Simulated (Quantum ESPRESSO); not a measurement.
# Tuning a hybrid functional on ZnSe (Stilleite)

How does the gap of ZnSe (Stilleite) depend on the share of exact exchange in a hybrid functional?

Program: Quantum ESPRESSO 7.5. Level of theory: DFT PBE, scalar-relativistic, plane waves, PseudoDojo norm-conserving pseudopotentials, table sr-pbe-0.4.1-standard, in the first sound run; inputs show where later runs differ. Results are calculated unless marked as measured.

### Step 1. Set-up

Symmetry: F-43m, No. 216, cubic system. The conventional cell has a = 5.668 Å, b = 5.668 Å, c = 5.668 Å, α = 90.00°, β = 90.00°, γ = 90.00°. Nearest to Zn lie 4 Se at 2.45 Å. Nearest to Se lie 4 Zn at 2.45 Å. Farther neighbours and most contacts between anions are not listed.

### Step 2. Ground state

The semilocal ground state, on a finer mesh, as the point of departure.

Contents of scf.in:

```
&control
   calculation = 'scf'
   prefix = 'x'
   outdir = './tmp'
   pseudo_dir = './pseudo'
   tprnfor = .true.
   tstress = .true.
/
&system
   ibrav = 0
   nat = 2
   ntyp = 2
   ecutwfc = 86.0
   occupations = 'fixed'
   nbnd = 20
/
&electrons
   conv_thr = 1.0d-12
   mixing_beta = 0.7
   electron_maxstep = 100
/
ATOMIC_SPECIES
 Zn     65.3800  Zn.upf
 Se     78.9710  Se.upf
CELL_PARAMETERS angstrom
     0.000000000    2.833800000    2.833800000
     2.833800000    0.000000000    2.833800000
     2.833800000    2.833800000    0.000000000
ATOMIC_POSITIONS crystal
 Zn     0.000000000   0.000000000   0.000000000
 Se     0.750000000   0.750000000   0.750000000
K_POINTS automatic
 8 8 8 0 0 0
```

Command:

```
$ OMP_NUM_THREADS=1 mpirun -n 4 pw.x -nk 4 -in scf.in > scf.out
```

What it wrote:

```text
Program PWSCF v.7.5

     This program is part of the open-source Quantum ESPRESSO suite
     for quantum simulation of materials; please cite
         "P. Giannozzi et al., J. Phys.:Condens. Matter 21 395502 (2009);
         "P. Giannozzi et al., J. Phys.:Condens. Matter 29 465901 (2017);
         "P. Giannozzi et al., J. Chem. Phys. 152 154105 (2020);
     in publications or presentations arising from this work. More details at

     Message from routine setup:
     using ibrav=0 with symmetry is DISCOURAGED, use correct ibrav instead

     G-vector sticks info
     --------------------
     sticks:   dense  smooth     PW     G-vecs:    dense   smooth      PW
     Sum        1369    1369    397                33079    33079    5161

     Using Slab Decomposition

     bravais-lattice index     =            0
     lattice parameter (alat)  =       7.5733  a.u.
     unit-cell volume          =     307.1384 (a.u.)^3
     number of atoms/cell      =            2
     number of atomic types    =            2
     number of electrons       =        36.00
     number of Kohn-Sham states=           20
     kinetic-energy cutoff     =      86.0000  Ry
     charge density cutoff     =     344.0000  Ry
     scf convergence threshold =      1.0E-12
     mixing beta               =       0.7000
     number of iterations used =            8  plain     mixing
     Exchange-correlation= PBE
                           (   1   4   3   4   0   0   0)

     celldm(1)=   7.573263  celldm(2)=   0.000000  celldm(3)=   0.000000
     celldm(4)=   0.000000  celldm(5)=   0.000000  celldm(6)=   0.000000

     crystal axes: (cart. coord. in units of alat)
               a(1) = (   0.000000   0.707107   0.707107 )
               a(2) = (   0.707107   0.000000   0.707107 )
               a(3) = (   0.707107   0.707107   0.000000 )

     reciprocal axes: (cart. coord. in units 2 pi/alat)
               b(1) = ( -0.707107  0.707107  0.707107 )
               b(2) = (  0.707107 -0.707107  0.707107 )
               b(3) = (  0.707107  0.707107 -0.707107 )

     PseudoPot. # 1 for Zn read from file:
     ./pseudo/Zn.upf
     Pseudo is Norm-conserving + core correction, Zval = 20.0
     Using radial grid of 1326 points,  6 beta functions with:
                l(1) =   0
                l(2) =   0
                l(3) =   1
                l(4) =   1
                l(5) =   2
                l(6) =   2

     PseudoPot. # 2 for Se read from file:
     ./pseudo/Se.upf
     Pseudo is Norm-conserving + core correction, Zval = 16.0
     Using radial grid of 1214 points,  6 beta functions with:
                l(1) =   0
                l(2) =   0
                l(3) =   1
                l(4) =   1
                l(5) =   2
                l(6) =   2

     atomic species   valence    mass     pseudopotential
     Zn               20.00    65.38000     Zn( 1.00)
     Se               16.00    78.97100     Se( 1.00)

     24 Sym. Ops. (no inversion) found

   Cartesian axes

     site n.     atom                  positions (alat units)
         1        Zn     tau(   1) = (   0.0000000   0.0000000   0.0000000  )
         2        Se     tau(   2) = (   1.0606602   1.0606602   1.0606602  )

     number of k points=    29
                       cart. coord. in units 2pi/alat
        k(    1) = (   0.0000000   0.0000000   0.0000000), wk =   0.0039062
        k(    2) = (   0.0883883   0.0883883  -0.0883883), wk =   0.0312500
        k(    3) = (   0.1767767   0.1767767  -0.1767767), wk =   0.0312500
        k(    4) = (   0.2651650   0.2651650  -0.2651650), wk =   0.0312500
        k(    5) = (  -0.3535534  -0.3535534   0.3535534), wk =   0.0156250
        k(    6) = (   0.1767767   0.0000000   0.0000000), wk =   0.0234375
        k(    7) = (   0.2651650   0.0883883  -0.0883883), wk =   0.0937500
        k(    8) = (   0.3535534   0.1767767  -0.1767767), wk =   0.0937500
        k(    9) = (  -0.2651650  -0.4419417   0.4419417), wk =   0.0937500
        k(   10) = (  -0.1767767  -0.3535534   0.3535534), wk =   0.0937500
        k(   11) = (  -0.0883883  -0.2651650   0.2651650), wk =   0.0937500
        k(   12) = (   0.0000000  -0.1767767   0.1767767), wk =   0.0468750
        k(   13) = (   0.3535534   0.0000000   0.0000000), wk =   0.0234375
        k(   14) = (   0.4419417   0.0883883  -0.0883883), wk =   0.0937500
        k(   15) = (  -0.1767767  -0.5303301   0.5303301), wk =   0.0937500
        k(   16) = (  -0.0883883  -0.4419417   0.4419417), wk =   0.0937500
[...]
k(   22) = (   0.3535534   0.1767767   0.0000000), wk =   0.0937500
        k(   23) = (  -0.2651650  -0.4419417   0.6187184), wk =   0.1875000
        k(   24) = (  -0.1767767  -0.3535534   0.5303301), wk =   0.0937500
        k(   25) = (  -0.1767767  -0.5303301   0.7071068), wk =   0.0937500
        k(   26) = (  -0.0883883  -0.4419417   0.6187184), wk =   0.1875000
        k(   27) = (   0.0000000  -0.3535534   0.5303301), wk =   0.0937500
        k(   28) = (  -0.7071068   0.1767767  -0.0000000), wk =   0.0468750
        k(   29) = (  -0.7071068   0.3535534   0.0000000), wk =   0.0234375

     Dense  grid:    33079 G-vectors     FFT dimensions: (  45,  45,  45)

     Initial potential from superposition of free atoms

     starting charge      35.9998, renormalised to      36.0000
     Starting wfcs are   19 randomized atomic wfcs +    1 random wfcs

     per-process dynamical memory:    37.1 Mb

     Self-consistent Calculation

     iteration #  1     ecut=    86.00 Ry     beta= 0.70
     Davidson diagonalization with overlap
     ethr =  1.00E-02,  avg # of iterations =  4.7

     Threshold (ethr) on eigenvalues was too large:
     Diagonalizing with lowered threshold

     Davidson diagonalization with overlap
     ethr =  1.93E-04,  avg # of iterations =  2.7

     total energy              =    -660.63446945 Ry
     estimated scf accuracy    <       0.06808265 Ry

     iteration #  2     ecut=    86.00 Ry     beta= 0.70
     Davidson diagonalization with overlap
     ethr =  1.89E-04,  avg # of iterations =  2.2

     total energy              =    -660.65323574 Ry
     estimated scf accuracy    <       0.03009825 Ry

     iteration #  3     ecut=    86.00 Ry     beta= 0.70
     Davidson diagonalization with overlap
     ethr =  8.36E-05,  avg # of iterations =  2.0

     total energy              =    -660.65994958 Ry
     estimated scf accuracy    <       0.00040780 Ry

     iteration #  4     ecut=    86.00 Ry     beta= 0.70
     Davidson diagonalization with overlap
     ethr =  1.13E-06,  avg # of iterations =  2.8

     total energy              =    -660.66001421 Ry
     estimated scf accuracy    <       0.00003952 Ry

     iteration #  5     ecut=    86.00 Ry     beta= 0.70
     Davidson diagonalization with overlap
     ethr =  1.10E-07,  avg # of iterations =  2.0

     total energy              =    -660.66001883 Ry
     estimated scf accuracy    <       0.00000136 Ry

     iteration #  6     ecut=    86.00 Ry     beta= 0.70
     Davidson diagonalization with overlap
     ethr =  3.77E-09,  avg # of iterations =  2.8

     total energy              =    -660.66001938 Ry
     estimated scf accuracy    <       0.00000017 Ry

     iteration #  7     ecut=    86.00 Ry     beta= 0.70
     Davidson diagonalization with overlap
     ethr =  4.72E-10,  avg # of iterations =  2.1

     total energy              =    -660.66001942 Ry
     estimated scf accuracy    <          3.2E-09 Ry

     iteration #  8     ecut=    86.00 Ry     beta= 0.70
     Davidson diagonalization with overlap
     ethr =  8.77E-12,  avg # of iterations =  3.1

     total energy              =    -660.66001942 Ry
     estimated scf accuracy    <          2.2E-09 Ry

     iteration #  9     ecut=    86.00 Ry     beta= 0.70
     Davidson diagonalization with overlap
     ethr =  6.20E-12,  avg # of iterations =  2.0

     total energy              =    -660.66001942 Ry
     estimated scf accuracy    <          3.3E-10 Ry

     iteration # 10     ecut=    86.00 Ry     beta= 0.70
     Davidson diagonalization with overlap
     ethr =  9.07E-13,  avg # of iterations =  2.0

     End of self-consistent calculation

          k = 0.0000 0.0000 0.0000 (  4111 PWs)   bands (ev):

  -116.8559 -71.0160 -71.0160 -71.0160 -38.5346 -38.5346 -38.5346 -38.5298
   -38.5298  -4.8766   1.8456   1.8456   1.8456   2.2143   2.2143   8.3828
     8.3828   8.3828   9.6723  14.1996

          k = 0.0884 0.0884-0.0884 (  4147 PWs)   bands (ev):

  -116.8559 -71.0161 -71.0160 -71.0160 -38.5346 -38.5346 -38.5346 -38.5298
   -38.5298  -4.7761   1.8526   1.8615   1.8615   2.2130   2.2130   7.0676
     8.2313   8.2313  10.6580  14.1388

          k = 0.1768 0.1768-0.1768 (  4140 PWs)   bands (ev):

  -116.8559 -71.0161 -71.0160 -71.0160 -38.5346 -38.5345 -38.5345 -38.5298
   -38.5298  -4.5151   1.8963   1.8963   1.9080   2.2146   2.2146   5.3412
     7.9073   7.9073  11.1341  14.9507

          k = 0.2652 0.2652-0.2652 (  4158 PWs)   bands (ev):

  -116.8559 -71.0161 -71.0161 -71.0161 -38.5346 -38.5345 -38.5345 -38.5298
   -38.5298  -4.2220   1.9241   1.9241   2.1027   2.2253   2.2253   3.9011
     7.6250   7.6250  11.0151  14.8465

          k =-0.3536-0.3536 0.3536 (  4140 PWs)   bands (ev):

  -116.8559 -71.0161 -71.0161 -71.0161 -38.5346 -38.5345 -38.5345 -38.5298
   -38.5298  -4.0888   1.9331   1.9331   2.2330   2.2330   2.3741   3.1625
     7.5169   7.5169  10.9310  14.7783

          k = 0.1768 0.0000 0.0000 (  4124 PWs)   bands (ev):

  -116.8559 -71.0161 -71.0160 -71.0160 -38.5346 -38.5346 -38.5346 -38.5298
   -38.5298  -4.7425   1.8375   1.8755   1.8755   2.2030   2.2214   7.0656
     7.9598   7.9598  11.1009  13.4540

          k = 0.2652 0.0884-0.0884 (  4125 PWs)   bands (ev):

  -116.8559 -71.0161 -71.0161 -71.0161 -38.5347 -38.5345 -38.5345 -38.5298
   -38.5298  -4.5342   1.8548   1.9125   1.9163   2.1978   2.2278   5.7786
     7.5804   7.6277  11.8102  13.3946

          k = 0.3536 0.1768-0.1768 (  4146 PWs)   bands (ev):

  -116.8559 -71.0161 -71.0161 -71.0161 -38.5346 -38.5345 -38.5345 -38.5298
   -38.5298  -4.2475   1.9106   1.9452   2.0227   2.2177   2.2352   4.3666
     7.1900   7.3177  11.8152  14.1395

          k =-0.2652-0.4419 0.4419 (  4138 PWs)   bands (ev):

[...]
6.8355   7.2863  11.7169  14.2747

          k =-0.1768-0.3536 0.3536 (  4137 PWs)   bands (ev):

[...]
6.7180   7.4959  11.7579  14.4493

          k =-0.0884-0.2652 0.2652 (  4133 PWs)   bands (ev):

[...]
6.9160   7.8566  11.8549  14.5857

          k = 0.0000-0.1768 0.1768 (  4127 PWs)   bands (ev):

[...]
7.4976   8.1799  11.4619  13.9550

          k = 0.3536 0.0000 0.0000 (  4088 PWs)   bands (ev):

[...]
7.1364   7.1364  12.3139  12.4162

          k = 0.4419 0.0884-0.0884 (  4116 PWs)   bands (ev):

[...]
6.5947   6.8310  12.1661  12.8463

          k =-0.1768-0.5303 0.5303 (  4143 PWs)   bands (ev):

[...]
5.9455   6.7962  12.1421  13.9836

          k =-0.0884-0.4419 0.4419 (  4137 PWs)   bands (ev):

[...]
5.5862   7.0459  12.3358  14.5501

          k = 0.0000-0.3536 0.3536 (  4147 PWs)   bands (ev):

[...]
k = 0.5303-0.0000 0.0000 (  4112 PWs)   bands (ev):

[...]
k =-0.0884-0.6187 0.6187 (  4135 PWs)   bands (ev):

[...]
k = 0.0000-0.5303 0.5303 (  4149 PWs)   bands (ev):

[...]
k =-0.7071 0.0000 0.0000 (  4136 PWs)   bands (ev):

[...]
k = 0.3536 0.1768 0.0000 (  4140 PWs)   bands (ev):

[...]
6.6535   7.4603  12.5257  13.2770

          k =-0.2652-0.4419 0.6187 (  4138 PWs)   bands (ev):

[...]
6.1145   7.1020  12.6481  13.9461

          k =-0.1768-0.3536 0.5303 (  4136 PWs)   bands (ev):

[...]
5.9793   6.9224  12.6161  13.9397

          k =-0.1768-0.5303 0.7071 (  4134 PWs)   bands (ev):

[...]
6.0297   6.4771  12.5408  12.8210

          k =-0.0884-0.4419 0.6187 (  4141 PWs)   bands (ev):

  -116.8559 -71.0161 -71.0161 -71.0161 -38.5346 -38.5344 -38.5343 -38.5298
   -38.5297  -3.8597   1.9494   2.0364   2.1487   2.2240   2.4597   3.7132
     5.5085   6.3272  12.7602  13.9868

          k = 0.0000-0.3536 0.5303 (  4146 PWs)   bands (ev):

  -116.8559 -71.0161 -71.0161 -71.0161 -38.5346 -38.5345 -38.5343 -38.5298
   -38.5297  -3.9020   1.9586   2.0105   2.1737   2.2104   2.4165   3.7952
     5.3980   6.6318  13.0398  14.4010

          k =-0.7071 0.1768-0.0000 (  4140 PWs)   bands (ev):

  -116.8559 -71.0161 -71.0161 -71.0161 -38.5347 -38.5344 -38.5343 -38.5299
   -38.5297  -3.8186   1.9214   2.0729   2.1173   2.2444   2.4564   3.6664
     5.9039   5.9505  12.2643  12.6758

          k =-0.7071 0.3536 0.0000 (  4156 PWs)   bands (ev):

  -116.8559 -71.0161 -71.0161 -71.0161 -38.5346 -38.5345 -38.5343 -38.5298
   -38.5297  -3.8161   1.9624   2.0530   2.1818   2.1855   2.5150   3.7042
     5.6258   5.7262  13.8688  13.9393

     highest occupied, lowest unoccupied level (ev):     8.3828    9.6723

!    total energy              =    -660.66001942 Ry
     estimated scf accuracy    <          4.3E-13 Ry

     The total energy is the sum of the following terms:
     one-electron contribution =    -488.46320751 Ry
     hartree contribution      =     249.94672155 Ry
     xc contribution           =     -93.40040378 Ry
     ewald contribution        =    -328.74312968 Ry

     convergence has been achieved in  10 iterations

     Forces acting on atoms (cartesian axes, Ry/au):

     atom    1 type  1   force =    -0.00000000   -0.00000000    0.00000000
     atom    2 type  2   force =     0.00000000    0.00000000    0.00000000

     Total force =     0.000000     Total SCF correction =     0.000000

     Computing stress (Cartesian axis) and pressure

          total   stress  (Ry/bohr**3)                   (kbar)     P=       20.22
   0.00013747   0.00000000   0.00000000           20.22        0.00        0.00
   0.00000000   0.00013747  -0.00000000            0.00       20.22       -0.00
  -0.00000000  -0.00000000   0.00013747           -0.00       -0.00       20.22

     Writing all to output data dir ./tmp/x.save/ :
     XML data file, charge density, pseudopotentials, collected wavefunctions

   JOB DONE.
```

Elapsed: 8.2 s, on 4 MPI ranks of AMD EPYC 9R14 (Zen 4), shared host; peak memory 0.09 GiB; 32 s of CPU time.

This step gave:

```yaml
free_energy: -8988.7375 eV
energy_per_atom: -4494.3687 eV
volume_per_atom: 22.76 Å³
pressure: 2.022 GPa
gap_on_the_ground_state_mesh: 1.290 eV
```

At this level the gap is 1.29 eV on the k-mesh of the self-consistent run, which can miss the band edges.

[end of part 1 of 3]

[Launcher and loader lines and one remark on files are left out of these logs.]

[Logs are printed without paths, hosts, clocks, repeated set-up lines and the standing remarks that a program may print on its own settings, such as how far it seeks lower states.]

[Hosts, paths, dates, database ids (printed as entryN), source tags and the programs' standing remarks are cut or masked in the printed files.]
